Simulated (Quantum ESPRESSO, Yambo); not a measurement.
# What self-consistency adds to GW gaps

Aim: the change of gap from eigenvalue and quasiparticle self-consistency over a set of crystals.

Gaps and energies not marked as measured are computed: Yambo 5.3.0, plane waves, norm-conserving files.

The database entry behind the starting cell differs from later determinations by our own check (an axis about 1.1 % short against later determinations), so it need not match the best structure at ambient conditions.

### 1. Method

Loops that did not settle are left out of this table. Each loop was run until the gap settled to 0.01 to 0.02 eV. evGW0 updates the levels in G alone, evGW those in G and W, QSGW levels and orbitals. Where a scheme ran at other bands or cutoff, its change from its own G0W0 step is added to the G0W0 column.

One of the inputs, for AlAs (honeycomb monolayer):

```
HF_and_locXC
gw0
dyson
ppa
em1d
rim_cut
rim_w
RandQpts= 3000000
RandGvec= 100 RL
CUTGeo= "slab z"
RandGvecW= 9 RL
EXXRLvcs= 100 Ry
VXCRLvcs= 400 Ry
Chimod= "HARTREE"
% BndsRnXp
 1 | 69 |
%
NGsBlkXp= 5.5 Ry
% LongDrXp
 1 | 1 | 0 |
%
% GbndRnge
 1 | 69 |
%
DysSolver= "n"
ExtendOut
PPAPntXp= 27.21138 eV
% QPkrange
 1 | 7 | 10 | 17 |
%
```

### 2. The crystals

```csv
crystal,space group,atoms,Å³/atom,start,mesh,bands,screening cutoff (eV)
AlAs (honeycomb monolayer),P3m1,2,a = 4.06 Å,PBE,6×6×1,69,74.8
RbCl (Pm-3m),Pm-3m,2,30.5,LDA,4×4×4,97,122.5
MoSeS (2H monolayer (Janus)),P3m1,3,a = 3.25 Å,PBE,6×6×1,76,95.2
CdS (Hawleyite),F-43m,2,24.8,PBE,4×4×4,125,163.3
CdTe (F-43m),F-43m,2,32.9,PBE,4×4×4,119,149.7
PtSe2 (1T monolayer),P-3m1,3,a = 3.75 Å,PBE,6×6×1,84,74.8
AlN (F-43m),F-43m,2,10.4,PBE,4×4×4,90,210.9
```

### 3. Gaps on the mesh

In eV.

```csv
crystal,start,G0W0,evGW0,evGW
AlAs (honeycomb monolayer),1.69,3.11,3.36,3.79
RbCl (Pm-3m),4.52,7.54,7.84,8.63
MoSeS (2H monolayer (Janus)),1.56,2.42,2.53,2.72
CdS (Hawleyite),1.14,2.13,2.25,2.55
CdTe (F-43m),0.87,1.65,1.74,1.91
PtSe2 (1T monolayer),1.67,2.71,2.92,3.13
AlN (F-43m),3.32,4.49,4.66,5.10
```

### 4. Differences

```csv
treatment,crystals,mean change from G0W0 (eV),least,most,mean change (% of the gap)
evGW0,7,+0.18,+0.09,+0.30,+6
evGW,7,+0.54,+0.26,+1.09,+16
```

### 5. Summary of results

| Property | Result |
| --- | --- |
| crystals | 7 |
| nearest to G0W0 | evGW0, +0.18 eV on average |
| farthest from G0W0 | evGW, +0.54 eV on average |

In words: Against G0W0 the mean changes are +0.18 eV (evGW0) and +0.54 eV (evGW). Updating W usually weakens the screening, since the gap it sees is wider. Relative to its gap, AlAs (honeycomb monolayer) responds most to evGW: +0.69 eV on 3.11 eV. For evGW the change grows with the gap (correlation 0.94). Vertex terms are left out. For AlAs, CdS, CdTe, MoSeS, PtSe2 and RbCl: the many-body steps are scalar-relativistic: spin-orbit coupling is not in them. For PtSe2: with d states at the gap, one-shot GW leans hard on its start. For PtSe2: the runs have no spin polarisation. For a closed low-spin shell that is the natural state; where a d or f shell is open it is a constraint, and the gap is then not the crystal's own.

Measured cost of this study's runs, whether or not they are used above, on shared hosts:

| program | run | level | formula | atoms | k-mesh | cutoff | bands | screening cutoff | frequencies | hardware | runs | wall time |
| --- | --- | --- | --- | --- | --- | --- | --- | --- | --- | --- | --- | --- |
| Quantum ESPRESSO's pw.x | SCF | PBE | AlN | 2 | 8×8×8 | 72 Ry | – | – | – | 8 MPI ranks of Arm Neoverse V1 | 1 | 1.7 s |
| Quantum ESPRESSO's pw.x | bands at fixed density | PBE | AlN | 2 | – | 72 Ry | – | – | – | 8 MPI ranks of Arm Neoverse V1 | 1 | 1.3 s |
| Quantum ESPRESSO's pw.x | states at fixed density | PBE | AlN | 2 | 4×4×4 | 72 Ry | 51 | – | – | 8 MPI ranks of Arm Neoverse V1 | 1 | 1.2 s |
| Quantum ESPRESSO's pw.x | SCF | PBE | AlN; PtSe2; MoSeS | 2 to 3 | 9×9×1 to 8×8×8 | 72 Ry to 104 Ry | – | – | – | 8 MPI ranks of Arm Neoverse V2 | 3 | 1.5 to 31 s each |
| Quantum ESPRESSO's pw.x | bands at fixed density | PBE | AlN; PtSe2; MoSeS | 2 to 3 | – | 72 Ry to 104 Ry | – | – | – | 8 MPI ranks of Arm Neoverse V2 | 3 | 1.2 to 14 s each |
| Quantum ESPRESSO's pw.x | states at fixed density | PBE | AlN; PtSe2; MoSeS | 2 to 3 | 6×6×1 to 4×4×4 | 72 Ry to 104 Ry | 76 to 101 | – | – | 8 MPI ranks of Arm Neoverse V2 | 3 | 1.5 to 20 s each |
| Quantum ESPRESSO's pw.x | cell relaxation | PBE | PtSe2; MoSeS | 3 | 6×6×1 to 9×9×1 | 86 Ry | – | – | – | 8 MPI ranks of Arm Neoverse V2 | 2 | 2.2 to 3.2 min each |
| Quantum ESPRESSO's pw.x | cell relaxation | PBE | PtSe2 | 3 | 6×6×1 | 86 Ry | – | – | – | 8 MPI ranks of AMD EPYC 7R43 (Zen 3) | 1 | 2.9 min |
| Quantum ESPRESSO's pw.x | SCF | PBE | PtSe2 | 3 | 9×9×1 | 104 Ry | – | – | – | 8 MPI ranks of AMD EPYC 7R43 (Zen 3) | 1 | 42 s |
| Quantum ESPRESSO's pw.x | bands at fixed density | PBE | PtSe2 | 3 | – | 104 Ry | – | – | – | 8 MPI ranks of AMD EPYC 7R43 (Zen 3) | 1 | 16 s |
| Quantum ESPRESSO's pw.x | states at fixed density | PBE | PtSe2 | 3 | 6×6×1 | 104 Ry | 84 | – | – | 8 MPI ranks of AMD EPYC 7R43 (Zen 3) | 1 | 13 s |
| Quantum ESPRESSO's pw.x | SCF | PBE | CdTe; CdS; AlAs | 2 | 9×9×1 to 6×6×6 | 94 Ry to 100 Ry | – | – | – | 4 MPI ranks of Arm Neoverse V1 | 3 | 8.9 to 29 s each |
| Quantum ESPRESSO's pw.x | bands at fixed density | PBE | CdTe; CdS; AlAs | 2 | – | 94 Ry to 100 Ry | – | – | – | 4 MPI ranks of Arm Neoverse V1 | 3 | 7.7 to 18 s each |
| Quantum ESPRESSO's pw.x | states at fixed density | PBE | CdTe; CdS; AlAs | 2 | 6×6×1 to 4×4×4 | 94 Ry to 100 Ry | 69 to 125 | – | – | 4 MPI ranks of Arm Neoverse V1 | 3 | 14 to 32 s each |
| Quantum ESPRESSO's pw.x | SCF | LDA | RbCl | 2 | 6×6×6 | 48 Ry | – | – | – | 4 MPI ranks of Arm Neoverse V1 | 1 | 3.1 s |
| Quantum ESPRESSO's pw.x | bands at fixed density | LDA | RbCl | 2 | – | 48 Ry | – | – | – | 4 MPI ranks of Arm Neoverse V1 | 1 | 2.9 s |
| Quantum ESPRESSO's pw.x | states at fixed density | LDA | RbCl | 2 | 4×4×4 | 48 Ry | 97 | – | – | 4 MPI ranks of Arm Neoverse V1 | 1 | 6 s |
| Quantum ESPRESSO's pw.x | cell relaxation | PBE | AlAs | 2 | 9×9×1 | 84 Ry | – | – | – | 4 MPI ranks of Arm Neoverse V1 | 1 | 3.1 min |

Each time is that of one step. Some steps read the files of earlier runs, which need not all be listed here.

[Logs are printed without paths, hosts, clocks, repeated set-up lines and the standing remarks that a program may print on its own settings, such as how far it seeks lower states.]

[Left out beforehand: crystals with runaway screening, known faults of the files or negative or very small gaps, and measured values struck by readers.]

[Hosts, paths, dates, database ids (printed as entryN), source tags and the programs' standing remarks are cut or masked in the printed files.]

[This study's Quantum ESPRESSO runs used version 7.5.]
